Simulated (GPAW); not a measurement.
Consider LiTiO2 (R3m).

```xyz
4
Lattice="1.4587 0.8422 5.2261 -1.4587 0.8422 5.2261 0.0000 -1.6844 5.2261" Properties=species:S:1:pos:R:3 pbc="T T T"
Ti    0.0000    0.0000    0.0197
O     0.0000    0.0000    6.4508
O     0.0000    0.0000    9.2917
Li    0.0000    0.0000   12.9813
```

Absorber: atom 4, with 3 O at 2.13 Å and 3 O at 2.28 Å (distorted trigonal prismatic, site symmetry 3m). Method: GPAW, LDA, excited-electron core hole (neutral cell), 28-atom cell with 6.9 Å between holes, 4×4×4 k points, dipole transitions, Gaussian full width 0.9 eV up to 4 eV, rising linearly to 3.5 eV at 25 eV.

Q: What does the Li K edge look like?

Main maxima up to 24 eV above the zero (height): 2.5 eV (3.14), 4.2 eV (2.90), 8.1 eV (2.53) and 23.7 eV (0.59). A K edge sees empty p states on the absorber. The total-energy difference is 58.28 eV. One term is added: -3.34 eV, since the hole is spin-paired here and a spin-polarised one costs that much less in the free atom (computed apart). The photon energy is then 54.94 eV. The tabulated edge of the element is 54.7 eV. The functional leaves an error in such absolute values: in the free atom LDA prices this hole 1.0 eV below PBE (computed apart), and PBE is itself good to a few eV.

The Li K spectrum (energy from the lowest empty level; intensity scaled to a mean of 1 over the first 20 eV; polarised curves are means over the symmetry-equivalent atoms):

| E (eV) | isotropic | ε ⊥ c | ε ∥ c |
| --- | --- | --- | --- |
| -2.0 | 0.00 | 0.00 | 0.00 |
| -1.5 | 0.00 | 0.00 | 0.00 |
| -1.0 | 0.00 | 0.00 | 0.00 |
| -0.5 | 0.02 | 0.02 | 0.02 |
| 0.0 | 0.09 | 0.09 | 0.08 |
| 0.5 | 0.18 | 0.21 | 0.13 |
| 1.0 | 0.27 | 0.33 | 0.14 |
| 1.5 | 0.53 | 0.69 | 0.21 |
| 2.0 | 1.73 | 2.32 | 0.53 |
| 2.5 | 3.14 | 3.96 | 1.49 |
| 3.0 | 2.22 | 2.35 | 1.95 |
| 3.5 | 1.71 | 1.82 | 1.49 |
| 4.0 | 2.74 | 3.26 | 1.68 |
| 4.5 | 2.64 | 2.37 | 3.18 |
| 5.0 | 2.02 | 0.67 | 4.72 |
| 5.5 | 1.56 | 0.22 | 4.24 |
| 6.0 | 1.06 | 0.14 | 2.90 |
| 6.5 | 0.93 | 0.36 | 2.08 |
| 7.0 | 1.33 | 1.20 | 1.59 |
| 7.5 | 2.09 | 2.43 | 1.40 |
| 8.0 | 2.52 | 3.08 | 1.40 |
| 8.5 | 2.37 | 2.90 | 1.33 |
| 9.0 | 1.93 | 2.38 | 1.04 |
| 9.5 | 1.42 | 1.79 | 0.68 |
| 10.0 | 1.01 | 1.28 | 0.48 |
| 10.5 | 0.77 | 0.92 | 0.45 |
| 11.0 | 0.59 | 0.67 | 0.45 |
| 11.5 | 0.46 | 0.48 | 0.42 |
| 12.0 | 0.38 | 0.37 | 0.40 |
| 12.5 | 0.34 | 0.31 | 0.39 |
| 13.0 | 0.30 | 0.27 | 0.36 |
| 13.5 | 0.25 | 0.22 | 0.32 |
| 14.0 | 0.21 | 0.18 | 0.27 |
| 14.5 | 0.18 | 0.16 | 0.23 |
| 15.0 | 0.17 | 0.16 | 0.20 |
| 15.5 | 0.18 | 0.17 | 0.18 |
| 16.0 | 0.19 | 0.20 | 0.18 |
| 16.5 | 0.22 | 0.24 | 0.20 |
| 17.0 | 0.26 | 0.27 | 0.23 |
| 17.5 | 0.29 | 0.30 | 0.28 |
| 18.0 | 0.32 | 0.32 | 0.32 |
| 18.5 | 0.34 | 0.33 | 0.37 |
| 19.0 | 0.36 | 0.34 | 0.42 |
| 19.5 | 0.38 | 0.34 | 0.46 |
| 20.0 | 0.41 | 0.36 | 0.51 |
| 20.5 | 0.44 | 0.38 | 0.55 |
| 21.0 | 0.47 | 0.41 | 0.58 |
| 21.5 | 0.50 | 0.44 | 0.61 |
| 22.0 | 0.53 | 0.48 | 0.63 |
| 22.5 | 0.56 | 0.52 | 0.64 |
| 23.0 | 0.58 | 0.55 | 0.65 |
| 23.5 | 0.59 | 0.57 | 0.65 |
| 24.0 | 0.59 | 0.57 | 0.63 |
| 24.5 | 0.58 | 0.57 | 0.60 |
| 25.0 | 0.56 | 0.56 | 0.56 |
| 25.5 | 0.53 | 0.54 | 0.51 |
| 26.0 | 0.51 | 0.53 | 0.46 |
| 26.5 | 0.49 | 0.53 | 0.42 |
| 27.0 | 0.48 | 0.53 | 0.39 |
| 27.5 | 0.49 | 0.55 | 0.38 |
| 28.0 | 0.50 | 0.56 | 0.39 |
| 28.5 | 0.52 | 0.57 | 0.41 |
| 29.0 | 0.52 | 0.56 | 0.44 |
| 29.5 | 0.52 | 0.55 | 0.48 |
| 30.0 | 0.52 | 0.52 | 0.51 |
| 30.5 | 0.50 | 0.49 | 0.53 |
| 31.0 | 0.48 | 0.46 | 0.53 |
| 31.5 | 0.46 | 0.43 | 0.52 |
| 32.0 | 0.44 | 0.42 | 0.48 |

The primitive cell holds an odd number of electrons, so a spin-paired run has to come out metallic; that is right for a metal, but some such compounds are magnetic or distorted insulators. The mesh is coarse (0.26 Å⁻¹ between points), so small maxima may be mesh ripples. The structure is a computed Materials Project entry and may be a hypothetical form.

Wall times of the underlying runs (GPAW, LDA, LiTiO2, cutoff 500 eV), all on 4 MPI ranks of Arm Neoverse N1, shared host:

| run | atoms | k-mesh | spectrum's k-mesh | empty bands | core hole | wall time |
| --- | --- | --- | --- | --- | --- | --- |
| SCF | 4 | 10×10×10 | – | – | – | 2.6 min |
| core-level spectrum | 28 | 3×3×3 | 4×4×4 | 198 | XCH | 23 min |

[Banner, clock and machine lines of the logs are left out without a mark of their own.]

[Logs are printed without paths, hosts, clocks, repeated set-up lines and the standing remarks that a program may print on its own settings, such as how far it seeks lower states.]

[Hosts, paths, dates, database ids (printed as entryN), source tags and the programs' standing remarks are cut or masked in the printed files.]

[Lists of maxima count a maximum above −3 eV only where it reaches 4 % of the highest in the window and stands out from its surroundings by 2 % of it (1.5 % where it reaches 55 %); shoulders and weaker maxima are passed over, and of the rest the first, up to two pre-edge ones and the few strongest are named.]
